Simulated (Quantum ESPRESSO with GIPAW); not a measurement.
# 17O and 91Zr NMR of ZrO2, calculated

Wanted: NMR shieldings for each site of ZrO2.

Calculated with Quantum ESPRESSO with GIPAW 8.0dev (patched build); DFT, PBEsol, plane-wave PAW (pslibrary 1.0.0 recipes), scalar-relativistic, GIPAW; a patched development version of the program.

## 1. The structure

The structure is tetragonal, space group P4_2/nmc (No. 137). The conventional cell has a = 3.596 Å, b = 3.596 Å, c = 5.177 Å, α = 90.00°, β = 90.00°, γ = 90.00°. Nearest to Zr lie 8 O at 2.08 to 2.37 Å. Nearest to O lie 4 Zr at 2.08 to 2.37 Å. Farther neighbours and most contacts between anions are not listed.

The cell is an entry of the Crystallography Open Database; it need not be the form that is stable at ambient conditions.

This structure had its atoms relaxed beforehand (DFT, PBEsol, plane-wave PAW (pslibrary 1.0.0 recipes), Quantum ESPRESSO with GIPAW), starting from the database entry, since shieldings follow bond lengths closely.

## 2. Self-consistent run

GIPAW is a response on top of the ground state, so the wavefunctions come first. Their errors pass straight into the induced current, hence the tight threshold. No empty states are asked for: the response is solved without them. The mesh has a spacing of 0.35 Å⁻¹ at most. The PAW files were made with ld1.x from the pslibrary 1.0.0 recipes, with GIPAW reconstruction switched on.

scf.in

```
&control
  calculation = 'scf'
  prefix = 'x'
  outdir = './tmp/'
  pseudo_dir = './'
/
&system
  ibrav = 0
  nat = 6
  ntyp = 2
  ecutwfc = 55
  ecutrho = 330
  nbnd = 24
/
&electrons
  conv_thr = 1.0d-10
  mixing_beta = 0.7
  electron_maxstep = 100
/
ATOMIC_SPECIES
  Zr 91.224 Zr.pbesol-spn-kjpaw_psl.1.0.0-gipaw.UPF
  O 15.999 O.pbesol-n-kjpaw_psl.1.0.0-gipaw.UPF
CELL_PARAMETERS angstrom
  3.59610000 0.00000000 0.00000000
  0.00000000 3.59610000 0.00000000
  0.00000000 0.00000000 5.17700000
ATOMIC_POSITIONS crystal
  Zr 0.50000000 0.50000000 0.50000000
  Zr 0.00000000 0.00000000 -0.00000000
  O 0.50000000 0.00000000 0.79910744
  O 0.50000000 0.00000000 0.29910744
  O 0.00000000 0.50000000 0.70089256
  O 0.00000000 0.50000000 0.20089256
K_POINTS automatic
  5 5 4 0 0 0
```

The run is started by

```sh
$ mpirun -np 4 pw.x -nk 4 -in scf.in > scf.out
```

Log:

```text
using ibrav=0 with symmetry is DISCOURAGED, use correct ibrav instead

     bravais-lattice index     =            0
     lattice parameter (alat)  =       6.7956  a.u.
     unit-cell volume          =     451.7917 (a.u.)^3
     number of atoms/cell      =            6
     number of atomic types    =            2
     number of electrons       =        48.00
     number of Kohn-Sham states=           24
     kinetic-energy cutoff     =      55.0000  Ry
     charge density cutoff     =     330.0000  Ry
     scf convergence threshold =      1.0E-10
     mixing beta               =       0.7000
     number of iterations used =            8  plain     mixing
     Exchange-correlation= SLA-PW-PSX-PSC
                           (   1   4  10   8   0   0   0)
[...]
Zr               12.00    91.22400     Zr( 1.00)
     O                 6.00    15.99900     O ( 1.00)

     16 Sym. Ops., with inversion, found ( 8 have fractional translation)
[...]
number of k points=    18
[...]
Dense  grid:    45753 G-vectors     FFT dimensions: (  40,  40,  60)

     Smooth grid:    24867 G-vectors     FFT dimensions: (  36,  36,  48)

     Check: negative core charge=   -0.000005

     Initial potential from superposition of free atoms

     starting charge      47.9961, renormalised to      48.0000
     Starting wfcs are   42 randomized atomic wfcs

     Self-consistent Calculation

     iteration #  1     ecut=    55.00 Ry     beta= 0.70
     Davidson diagonalization with overlap
     ethr =  1.00E-02,  avg # of iterations =  1.0

     total energy              =    -770.57148488 Ry
     estimated scf accuracy    <       2.16494635 Ry

     iteration #  2     ecut=    55.00 Ry     beta= 0.70
     Davidson diagonalization with overlap
     ethr =  4.51E-03,  avg # of iterations =  7.7

     total energy              =    -771.42332652 Ry
     estimated scf accuracy    <       2.59354978 Ry

     iteration #  3     ecut=    55.00 Ry     beta= 0.70
     Davidson diagonalization with overlap
     ethr =  4.51E-03,  avg # of iterations =  2.0

     total energy              =    -771.24685071 Ry
     estimated scf accuracy    <       0.57344303 Ry

[...]
c_bands:  1 eigenvalues not converged
     c_bands:  4 eigenvalues not converged
     c_bands:  4 eigenvalues not converged
     c_bands: 27 eigenvalues not converged on the other pools
[...]
c_bands:  1 eigenvalues not converged
     c_bands:  3 eigenvalues not converged
     c_bands:  1 eigenvalues not converged
     c_bands: 25 eigenvalues not converged on the other pools
[...]
total energy              =    -771.79591961 Ry
[...]
iteration # 42     ecut=    55.00 Ry     beta= 0.70
     Davidson diagonalization with overlap
     ethr =  5.48E-13,  avg # of iterations =  2.0

     total energy              =    -771.79591961 Ry
     estimated scf accuracy    <          1.4E-10 Ry

     iteration # 43     ecut=    55.00 Ry     beta= 0.70
     Davidson diagonalization with overlap
     ethr =  2.96E-13,  avg # of iterations =  6.9

     End of self-consistent calculation
     [one-electron energies left out]

!    total energy              =    -771.79591961 Ry
     total all-electron energy =    -14988.132941 Ry
     estimated scf accuracy    <          3.9E-11 Ry

     The total energy is the sum of the following terms:
     one-electron contribution =     -44.77335756 Ry
     hartree contribution      =      55.19892845 Ry
     xc contribution           =     -65.52782290 Ry
     ewald contribution        =    -267.96129329 Ry
     one-center paw contrib.   =    -448.73237432 Ry

     convergence has been achieved in  43 iterations
[...]
JOB DONE.
```

The job ended after 48 s (4 MPI ranks of Arm Neoverse V2, shared host; peak memory 0.61 GiB).

It converged in 43 cycles to an estimated accuracy of 4e-11 Ry, on 18 irreducible k-points.

## 3. Magnetic response

A uniform field breaks periodicity, so gipaw.x applies it as a wave of small q and takes the limit. It solves for the first-order states, builds the induced current and gets the field at each nucleus by Biot–Savart; the PAW spheres add what the smooth waves miss near the nuclei. pawproj makes the reconstruction use the PAW data sets' own projectors.

nmr.in

```
&inputgipaw
  job = 'nmr'
  prefix = 'x'
  tmp_dir = './tmp/'
  restart_mode = 'from_scratch'
  verbosity = 'low'
  q_gipaw = 0.01
  spline_ps = .true.
  conv_threshold = 1.0d-11
  use_nmr_macroscopic_shape = .false.
  pawproj(1) = .true.
  pawproj(2) = .true.
/
```

The run is started by

```sh
$ mpirun -np 4 gipaw.x -in nmr.in > nmr.out
```

Log:

```text
[banner, memory and clock lines left out]
[a note of our patched build left out]

     Parallelizing q-star over 1 images

     IMPORTANT: XC functional enforced from input :
     Exchange-correlation= PBESOL
                           (   1   4  10   8   0   0   0)
     Any further DFT definition will be discarded
     Please, verify this is what you really want

     Check: negative core charge=   -0.000005
[...]
projs nearly linearly dependent: l=0  n1,n2= 1, 2  s=  0.99376748
[...]
alpha_pv=     94.6191 eV

     spline_ps is .false., expect some extrapolation errors

     q-space interpolation up to    66.00 Rydberg

     GIPAW job: nmr
     NMR macroscopic correction: no
[...]
Computing the magnetic susceptibility     isolve=0    ethr=  0.1000E-10
     Starting from scratch
     k-point #    1 of    18      pool #  1    cpu time:       0.7
[...]
End of magnetic susceptibility calculation

     f-sum rule (1st term):
           -49.6181          0.0000          0.0000
             0.0000        -49.6181          0.0000
             0.0000          0.0000        -49.6235

     f-sum rule (2nd term):
            -0.6771          0.0000          0.0000
             0.0000         -0.6771          0.0000
             0.0000          0.0000         -0.6751

     f-sum rule (should be   -50.2907):
           -50.2952          0.0000          0.0000
             0.0000        -50.2952          0.0000
             0.0000          0.0000        -50.2986

[... susceptibilities left out ...]
     Contributions to the NMR chemical shifts: -------------------------------

     Macroscopic shape contribution in ppm:                    0.00
             0.0000          0.0000          0.0000
             0.0000          0.0000          0.0000
             0.0000          0.0000          0.0000

     Core contribution in ppm:

     Atom  1  Zr  pos: (  0.500000  0.500000  0.719808)  core sigma:        3666.73
     Atom  2  Zr  pos: (  0.000000  0.000000  0.000000)  core sigma:        3666.73
     Atom  3  O   pos: (  0.500000  0.000000  1.150407)  core sigma:         270.50
     Atom  4  O   pos: (  0.500000  0.000000  0.430600)  core sigma:         270.50
     Atom  5  O   pos: (  0.000000  0.500000  1.009016)  core sigma:         270.50
     Atom  6  O   pos: (  0.000000  0.500000  0.289208)  core sigma:         270.50

     Bare contribution in ppm:

     Atom  1  Zr  pos: (  0.500000  0.500000  0.719808)  bare sigma:         -29.94
[...]
Atom  2  Zr  pos: (  0.000000  0.000000  0.000000)  bare sigma:         -29.94
[...]
Atom  3  O   pos: (  0.500000  0.000000  1.150407)  bare sigma:         -58.75
[...]
Atom  4  O   pos: (  0.500000  0.000000  0.430600)  bare sigma:         -58.75
[...]
Atom  5  O   pos: (  0.000000  0.500000  1.009016)  bare sigma:         -58.75
[...]
Atom  6  O   pos: (  0.000000  0.500000  0.289208)  bare sigma:         -58.75
[...]
Diamagnetic contribution in ppm:

     Atom  1  Zr  pos: (  0.500000  0.500000  0.719808)  dia sigma:         -27.35
[...]
Atom  2  Zr  pos: (  0.000000  0.000000  0.000000)  dia sigma:         -27.35
[...]
Atom  3  O   pos: (  0.500000  0.000000  1.150407)  dia sigma:          17.65
[...]
Atom  4  O   pos: (  0.500000  0.000000  0.430600)  dia sigma:          17.65
[...]
Atom  5  O   pos: (  0.000000  0.500000  1.009016)  dia sigma:          17.65
[...]
Atom  6  O   pos: (  0.000000  0.500000  0.289208)  dia sigma:          17.65
[...]
Paramagnetic contribution in ppm:

     Atom  1  Zr  pos: (  0.500000  0.500000  0.719808)  para sigma:       -2957.56
[...]
Atom  2  Zr  pos: (  0.000000  0.000000  0.000000)  para sigma:       -2957.56
[...]
Atom  3  O   pos: (  0.500000  0.000000  1.150407)  para sigma:        -201.01
[...]
Atom  4  O   pos: (  0.500000  0.000000  0.430600)  para sigma:        -201.01
[...]
Atom  5  O   pos: (  0.000000  0.500000  1.009016)  para sigma:        -201.01
[...]
Atom  6  O   pos: (  0.000000  0.500000  0.289208)  para sigma:        -201.01
[...]
Paramagnetic US occ-occ contribution in ppm:

     Atom  1  Zr  pos: (  0.500000  0.500000  0.719808)  para_oo sigma:          -9.15
[...]
Atom  2  Zr  pos: (  0.000000  0.000000  0.000000)  para_oo sigma:          -9.15
[...]
Atom  3  O   pos: (  0.500000  0.000000  1.150407)  para_oo sigma:           0.46
[...]
Atom  4  O   pos: (  0.500000  0.000000  0.430600)  para_oo sigma:           0.46
[...]
Atom  5  O   pos: (  0.000000  0.500000  1.009016)  para_oo sigma:           0.46
[...]
Atom  6  O   pos: (  0.000000  0.500000  0.289208)  para_oo sigma:           0.46
[...]
Paramagnetic US L_R Q_R contribution in ppm:

     Atom  1  Zr  pos: (  0.500000  0.500000  0.719808)  para_lq sigma:        1026.81
[...]
Atom  2  Zr  pos: (  0.000000  0.000000  0.000000)  para_lq sigma:        1026.81
[...]
Atom  3  O   pos: (  0.500000  0.000000  1.150407)  para_lq sigma:        -214.50
[...]
Atom  4  O   pos: (  0.500000  0.000000  0.430600)  para_lq sigma:        -214.50
[...]
Atom  5  O   pos: (  0.000000  0.500000  1.009016)  para_lq sigma:        -214.50
[...]
Atom  6  O   pos: (  0.000000  0.500000  0.289208)  para_lq sigma:        -214.50
[...]
Total NMR chemical shifts in ppm: ---------------------------------------
     (adopting the Simpson convention for anisotropy and asymmetry)-----------

     Atom  1  Zr  pos: (  0.500000  0.500000  0.719808)  Total sigma:        1669.53
          1726.9937          0.0000          0.0000
            -0.0000       1726.9937         -0.0000
             0.0000         -0.0000       1554.6032

     Zr      1    anisotropy:   -172.39    eta:    0.0000
[...]
Atom  2  Zr  pos: (  0.000000  0.000000  0.000000)  Total sigma:        1669.53
[... its tensor is left out ...]
     Atom  3  O   pos: (  0.500000  0.000000  1.150407)  Total sigma:        -185.65
          -116.6662         -0.0000         -0.0000
             0.0000       -235.7054         -0.0000
            -0.0000          0.0000       -204.5883

     O       3    anisotropy:    103.48    eta:    0.4511
[...]
Atom  4  O   pos: (  0.500000  0.000000  0.430600)  Total sigma:        -185.65
[... its tensor is left out ...]
     Atom  5  O   pos: (  0.000000  0.500000  1.009016)  Total sigma:        -185.65
[... its tensor is left out ...]
     Atom  6  O   pos: (  0.000000  0.500000  0.289208)  Total sigma:        -185.65
[... its tensor is left out ...]
```

Elapsed: 3.4 min, on 4 MPI ranks; peak memory 0.35 GiB.

The f-sum rule is met to 0.0079 of 50.3 (0.02 %). Converged shieldings require that this miss be small, but a small miss does not prove them.

From the symmetric part of each tensor, with principal values σ11 ≤ σ22 ≤ σ33: σ_iso is their mean, the span is σ33 − σ11 and the skew 3(σ_iso − σ22)/span. (gipaw.x prints an anisotropy in another convention.)

```csv
site,atom no.,atoms in cell,σ_iso (ppm),span (ppm),skew
Zr,1,2,1670,172,-1.00
O,3,4,-185.7,119.0,0.48
```

The macroscopic shape term is switched off. For a spherical sample the valence susceptibility of this run would add about 4 ppm to every site, a rough estimate, since the susceptibility converges slowly and lacks part of the PAW terms. Differences within the crystal don't depend on it, but shieldings of different compounds can't be compared to better than a few ppm without it.

An axis of order three or more runs through Zr, so two principal values coincide and the skew is ±1. In this run the largest span among the lighter atoms is that of O (site symmetry 2mm), with principal values -235.7, -204.6 and -116.7 ppm.

How the isotropic values are made up (ppm). The core part is that of the free atom's core; bare is the current of the smooth valence states; the last two are what the PAW spheres add to the diamagnetic and the paramagnetic current:

```csv
site,core,bare,"reconstruction, dia","reconstruction, para"
Zr,3666.7,-29.9,-27.3,-1939.9
O,270.5,-58.7,17.7,-415.1
```

17O and 91Zr also have a quadrupolar coupling here. It is not given: on PAW files the efg job of this gipaw.x leaves out the augmentation charge of neighbouring atoms and can miss by tens of per cent.

## 4. From shieldings to shifts

Covalently bonded atoms count as neighbours within 1.18 times the sum of their radii. Otherwise a cation's neighbours lie within 1.2 times its shortest bond (1.3 for large cations, each anion's radius taken off where they differ), and an anion's are the cations that count it.

```csv
site,atom no.,atoms in cell,surroundings,bonds (Å),σ_iso (ppm)
Zr,1,2,ZrO8,2.08 to 2.37,1670
O,3,4,bound to Zr4,2.08 to 2.37,-185.7
```

## 5. What came out

```yaml
17o_shielding_without_shape_term: -185.7 ppm
91zr_shielding_without_shape_term: 1670 ppm
```

17O has one site (bound to Zr4), with isotropic shielding -185.7 ppm (shape term left out). A shift needs a reference, δ = σ_ref − σ, fixed on measured compounds; for 17O of this kind at this level too few were at hand, or they scattered too widely about a line, so none is given. No sound run at another cutoff or mesh is at hand, so convergence rests on the f-sum rule and on experience with these files. The scalar-relativistic files are used with non-relativistic response operators, which weighs most on the heavy atoms' own shieldings. This build of gipaw.x prints that it is not audited and that its numbers are no references by themselves. It also reports spline_ps as false although the input sets it; why was not traced. pw.x warned of eigenvalues not converged in some cycles of 1 ground-state run, which then met the threshold.

[Banner, clock, file and message-heading lines were taken out of the pw.x and gipaw.x logs.]

[Logs are printed without paths, hosts, clocks, repeated set-up lines and the standing remarks that a program may print on its own settings, such as how far it seeks lower states.]

[Hosts, paths, dates, database ids (printed as entryN), source tags and the programs' standing remarks are cut or masked in the printed files.]

[Where no reference line passes its bar on scatter, no shift is given, so a measured shift of this compound may stand uncompared.]
